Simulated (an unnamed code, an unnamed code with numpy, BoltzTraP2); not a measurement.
**BP: gap and masses at several levels of theory**

Which level of theory is worth its cost for the band edges of BP?

Calculated with the unnamed code; DFT LDA, scalar-relativistic, plane waves, PAW, in the first sound run; inputs show where later runs differ.

### 1. Set-up

The structure is cubic, space group F-43m (No. 216). The conventional cell has a = 4.538 Å, b = 4.538 Å, c = 4.538 Å, α = 90.00°, β = 90.00°, γ = 90.00°. Nearest to B lie 4 P at 1.97 Å. Nearest to P lie 4 B at 1.97 Å. Farther neighbours are not listed.

### 2. The cell as tabulated

The cell keeps its given size, so that the results do not carry the functional's error in volume. Symmetry or small forces leave the ions in place.

Input file input.yaml:

```yaml
crystal:
  lattice:
    - [0.0, 2.269, 2.269]
    - [2.269, 0.0, 2.269]
    - [2.269, 2.269, 0.0]
  atoms:
    - { symbol: B, position: [0.0, 0.0, 0.0] }
    - { symbol: P, position: [0.75, 0.75, 0.75] }
kpoints:
  mp_grid: { grid: [10, 10, 10] }
hamiltonian:
  xc: lda
scf:
  occupations: { method: gaussian, width: 0.02 }
output:
  forces: true
  stress: true
  eigenvalues: true
  populations: true
  write_density: true
  write_potential: true
  elf: true
  volumetric_format: npy
```

The run is started by

```
> dft run input.yaml --threads 2 --pin off --max-ram 5120MiB --backend cpu --events-out ev --progress --plain --runs-dir out
```

Numbers of over 12 decimals in the logs are rounded to 6 here.

Output:

```text
Engine: dft, aarch64-unknown-linux-gnu
Pseudopotentials: kind: paw
Pseudopotential: B, paw, valence charge 3, recommended cutoff 420 eV (normal), B.paw
Pseudopotential: P, paw, valence charge 5, recommended cutoff 420 eV (normal), P.paw
Functional definition: SPW92
  exchange = slater_x
  correlation = pw_c
Crystal: 2 atoms, lattice volume = 23.363 Å³
Basis set: ecut = 420 eV, 459 PW (Γ)
[...]
k-point 1: bands = ["-6.1602", "7.7645", "8.7624", "8.7624", "12.8361", "12.8361", "12.8540", "16.9163"]
  k-point 2: bands = ["-5.6275", "5.4335", "8.2064", "8.2064", "13.0503", "13.5479", "13.5479", "18.0341"]
  k-point 46: bands = ["-1.2641", "1.0461", "3.5165", "3.6783", "13.5905", "14.3669", "17.2449", "17.6257"]
--- Löwdin populations: 2 sites ---
  site symbol       q [e]
     0      B      3.6820
     1      P      4.2570
  spilling = 0.007613 (of n_electrons = 8.000000)
[key lines of the parts left out:]
SCF converged after 6 iterations
Free energy (F): -876.625534 eV
Fermi energy:    9.648945 eV
P = ⅓ Tr σ = -5.2263 GPa (-52.263 kbar)
```

It took 1.1 s on 2 threads of Arm Neoverse V1, shared host; peak memory 0.27 GiB; 2 s of CPU time.

This step gave:

| Item | Value |
| --- | --- |
| free energy | -876.6255 eV |
| pressure | -5.226 GPa |
| energy per atom | -438.3128 eV |
| volume per atom | 11.68 Å³ |
| VBM k | 0, 0, 0 |
| CBM k | 0, 0.4, 0.4 |
| gap on the ground-state mesh | 1.187 eV |
| direct gap on the ground-state mesh | 3.376 eV |

At this level the gap is 1.19 eV on the k-mesh of the self-consistent run, which can miss the band edges.

### 3. Effective masses

Central differences along 13 directions give the curvature at each extremum. Two step lengths are used, which the caption names.

input.yaml, the sections that differ from step 2:

```yaml
scf:
  occupations: { method: gaussian, width: 0.01 }
  n_extra_bands: 8
output:
  eigenvalues: true
  eigenstates:
    kpoints:
      - [0.0, 0.41258618, 0.41258618]
      - [0.0, 0.415475161, 0.415475161]
      - [0.002888981, 0.41258618, 0.415475161]
      - [0.002888981, 0.415475161, 0.41258618]
      - [0.002042818, 0.414628998, 0.416671815]
      - [-0.002042818, 0.414628998, 0.41258618]
      - [0.002042818, 0.416671815, 0.414628998]
      - [-0.002042818, 0.41258618, 0.414628998]
      [... 98 more points cut here ...]
checkpoint:
  read: start.run
  write: ck
  compress: false
  write_wavefunctions: false
  write_every: 100000
# crystal, kpoints, hamiltonian: as in step 2
```

Output:

```text
[...]
Crystal: 2 atoms, lattice volume = 23.363 Å³
Basis set: ecut = 420 eV, 459 PW (Γ)
Bands: 12, of which v1, the nominal top of the filled ones, is band 4 counted from 1 (3 counted from 0)
Symmetry: 24 space group operations
[...]
k-points: 47 of 1000 (time reversal used)
[...]
Fermi energy:    9.649030 eV
[...]
--- Band table (eV; the first three rows and the last of 47) ---
  k-point 0: bands = [-6.3400, 9.0554, 9.0554, 9.0554, 12.4317, 12.4317, 12.4317, 16.4057, ... 4 higher]
  k-point 1: bands = [-6.1602, 7.7645, 8.7624, 8.7624, 12.8361, 12.8361, 12.8540, 16.9163, ... 4 higher]
  k-point 2: bands = [-5.6275, 5.4335, 8.2064, 8.2064, 13.0503, 13.5479, 13.5479, 18.0341, ... 4 higher]
  k-point 46: bands = [-1.2641, 1.0461, 3.5165, 3.6783, 13.5905, 14.3669, 17.2449, 17.6257, ... 4 higher]
[key lines of the parts left out:]
SCF converged after 3 iterations
Free energy (F): -876.625534 eV
```

Elapsed: 2.1 s, on 2 threads; peak memory 0.26 GiB; 4 s of CPU time.

This step gave:

| Quantity | Value |
| --- | --- |
| gap | 1.183 eV |
| least direct gap at the extrema | 3.376 eV |

Principal masses from central differences at 0.008 and 0.03 1/Å; none where several bands meet, where no mass tensor could be fitted or where the gap at the point is too small for a parabola. Band extrema:

```
      band     point  k1      k2      k3  valleys in the zone  degeneracy  E - E_VBM (eV)  direct gap there (eV)  m1 (m_e)  m2 (m_e)  m3 (m_e)  DOS mass of one valley (m_e)  conductivity mass (m_e)  non-parabolicity (1/eV)
conduction  Γ-X 0.83   0  0.4126  0.4126                    6           1           1.183                  5.115     0.225     0.225      1.23                         0.396                    0.309                        -
   valence         Γ   0       0       0                    1           3               0                  3.376         -         -         -                             -                        -                        -
```

The refined gap is 1.183 eV, 4 meV under the value on the ground-state mesh, which misses an extremum. The valence top is threefold here, which spin–orbit coupling would split.

### 4. Ground state, r2SCAN

The same cell under r2SCAN, with the cutoff that its files recommend.

This step: DFT r2SCAN, scalar-relativistic, plane waves, PAW (unnamed code).

input.yaml, the sections that differ from step 3:

```yaml
hamiltonian:
  xc: r2scan
scf:
  occupations: { method: gaussian, width: 0.01 }
output:
  forces: true
  stress: true
  eigenvalues: true
  populations: true
# crystal, kpoints: as in step 3
# checkpoint: removed
```

Output:

```text
[...]
Crystal: 2 atoms, lattice volume = 23.363 Å³
Basis set: ecut = 500 eV, 609 PW (Γ), exchange–correlation on 96×96×96 points (64 copies of the dense FFT grid, shifted against one another)
Bands: 8, of which v1, the nominal top of the filled ones, is band 4 counted from 1 (3 counted from 0)
Symmetry: 24 space group operations
[...]
k-points: 47 of 1000 (time reversal used)
[...]
--- Stress (GPa, compression-positive) ---
       -0.164017       0.000000      -0.000000
        0.000000      -0.164017       0.000000
       -0.000000       0.000000      -0.164017
  P = ⅓ Tr σ = -0.1640 GPa (-1.640 kbar)
--- Band table (eV; the first three rows and the last of 47) ---
[...]
--- Löwdin populations: 2 sites ---
  site symbol       q [e]
     0      B      3.6869
     1      P      4.2469
  spilling = 0.008283 (of n_electrons = 8.000000)
[key lines of the parts left out:]
SCF converged after 6 iterations
Free energy (F): -916.687125 eV
Fermi energy:    9.942449 eV
```

Elapsed: 1.8 s, on 2 threads; peak memory 0.33 GiB.

Numbers from this step:

| Property | Result |
| --- | --- |
| free energy | -916.6871 eV |
| pressure | -0.1640 GPa |
| energy per atom | -458.3436 eV |
| gap on the ground-state mesh | 1.416 eV |
| direct gap on the ground-state mesh | 3.600 eV |

At this level the gap is 1.42 eV on the k-mesh of the self-consistent run, which can miss the band edges.

### 5. Effective masses, r2SCAN

input.yaml, the sections that differ from step 4:

```yaml
scf:
  occupations: { method: gaussian, width: 0.01 }
  n_extra_bands: 8
output:
  eigenvalues: true
  eigenstates:
    kpoints:
      - [0.0, 0.41413294, 0.41413294]
      - [0.0, 0.417021921, 0.417021921]
      - [0.002888981, 0.41413294, 0.417021921]
      - [0.002888981, 0.417021921, 0.41413294]
      - [0.002042818, 0.416175758, 0.418218576]
      - [-0.002042818, 0.416175758, 0.41413294]
      - [0.002042818, 0.418218576, 0.416175758]
      - [-0.002042818, 0.41413294, 0.416175758]
      [... 98 more points cut here ...]
checkpoint:
  read: start.run
  write: ck
  compress: false
  write_wavefunctions: false
  write_every: 100000
# crystal, kpoints, hamiltonian: as in step 4
```

Output:

```text
[...]
Crystal: 2 atoms, lattice volume = 23.363 Å³
Basis set: ecut = 500 eV, 609 PW (Γ), exchange–correlation on 96×96×96 points (64 copies of the dense FFT grid, shifted against one another)
Bands: 12, of which v1, the nominal top of the filled ones, is band 4 counted from 1 (3 counted from 0)
Symmetry: 24 space group operations
[...]
k-points: 47 of 1000 (time reversal used)
[...]
Fermi energy:    9.942455 eV
[...]
--- Band table (eV; the first three rows and the last of 47) ---
  k-point 0: bands = [-7.0424, 9.2343, 9.2343, 9.2343, 12.8345, 12.8345, 12.8345, 17.2142, ... 4 higher]
  k-point 1: bands = [-6.8531, 7.8581, 8.9206, 8.9206, 13.2691, 13.2691, 13.3292, 17.7568, ... 4 higher]
  k-point 2: bands = [-6.2924, 5.3904, 8.3258, 8.3258, 13.5792, 14.0340, 14.0340, 19.0083, ... 4 higher]
  k-point 46: bands = [-1.6265, 0.5425, 3.4409, 3.6116, 14.1892, 15.0250, 17.9719, 18.4868, ... 4 higher]
[key lines of the parts left out:]
SCF converged after 2 iterations
Free energy (F): -916.687125 eV
```

The job ended after 3.4 s (2 threads; peak memory 0.31 GiB).

Numbers from this step:

| Item | Value |
| --- | --- |
| gap | 1.412 eV |
| least direct gap at the extrema | 3.600 eV |

Principal masses from central differences at 0.008 and 0.03 1/Å; none where several bands meet, where no mass tensor could be fitted or where the gap at the point is too small for a parabola. Band extrema:

| band | point | k1 | k2 | k3 | valleys in the zone | degeneracy | E - E_VBM (eV) | direct gap there (eV) | m1 (m_e) | m2 (m_e) | m3 (m_e) | DOS mass of one valley (m_e) | conductivity mass (m_e) | non-parabolicity (1/eV) |
| --- | --- | --- | --- | --- | --- | --- | --- | --- | --- | --- | --- | --- | --- | --- |
| conduction | Γ-X 0.83 | 0 | 0.4141 | 0.4141 | 6 | 1 | 1.412 | 5.591 | 0.219 | 0.219 | 1.29 | 0.395 | 0.302 | - |
| valence | Γ | 0 | 0 | 0 | 1 | 3 | 0 | 3.6 | - | - | - | - | - | - |

The gap goes from 1.18 eV at the first level to 1.41 eV.

### 6. The levels side by side

This step: a comparison of the levels above (unnamed code with numpy post-processing).

Conductivity masses. Electrons: from the curvature at the edge. Holes: thermal values at 300 K, over all valleys and branches. CPU times add up the ground-state, band and mass runs of each level on shared hosts; where the first level's ground state is a relaxation, they do not compare like with like.

| level | gap (eV) | VBM | CBM | electron conductivity mass (mₑ) | hole conductivity mass (mₑ) | CPU (s) |
| --- | --- | --- | --- | --- | --- | --- |
| LDA, PAW | 1.183 | Γ | Γ–X at 0.83 | 0.309 | 0.34 | 21 |
| r2SCAN, PAW | 1.412 | Γ | Γ–X at 0.83 | 0.302 | 0.321 | 32 |

### 7. Results

```json
{"LDA, PAW": "gap 1.18 eV, Γ to Γ–X at 0.83, electron conductivity mass 0.309 mₑ", "r2SCAN, PAW": "gap 1.41 eV, Γ to Γ–X at 0.83, electron conductivity mass 0.302 mₑ"}
```

In words: The electron mass moves less than the gap (0.30 to 0.31 mₑ), so the choice among these levels matters little for it. At the common cell the levels leave pressures from -5.2 to -0.2 GPa; each relaxed on its own would give another gap. Every level here is semilocal, and such functionals tend to give gaps that are too small, so their spread is no measure of the error. All levels share one cell, so the differences come from the level of theory, with the cutoffs and files that go with it.

[Launcher and loader lines and one remark on files are left out of these logs.]

[Logs are printed without paths, hosts, clocks, repeated set-up lines and the standing remarks that a program may print on its own settings, such as how far it seeks lower states.]

[Hosts, paths, dates, database ids (printed as entryN), source tags and the programs' standing remarks are cut or masked in the printed files.]
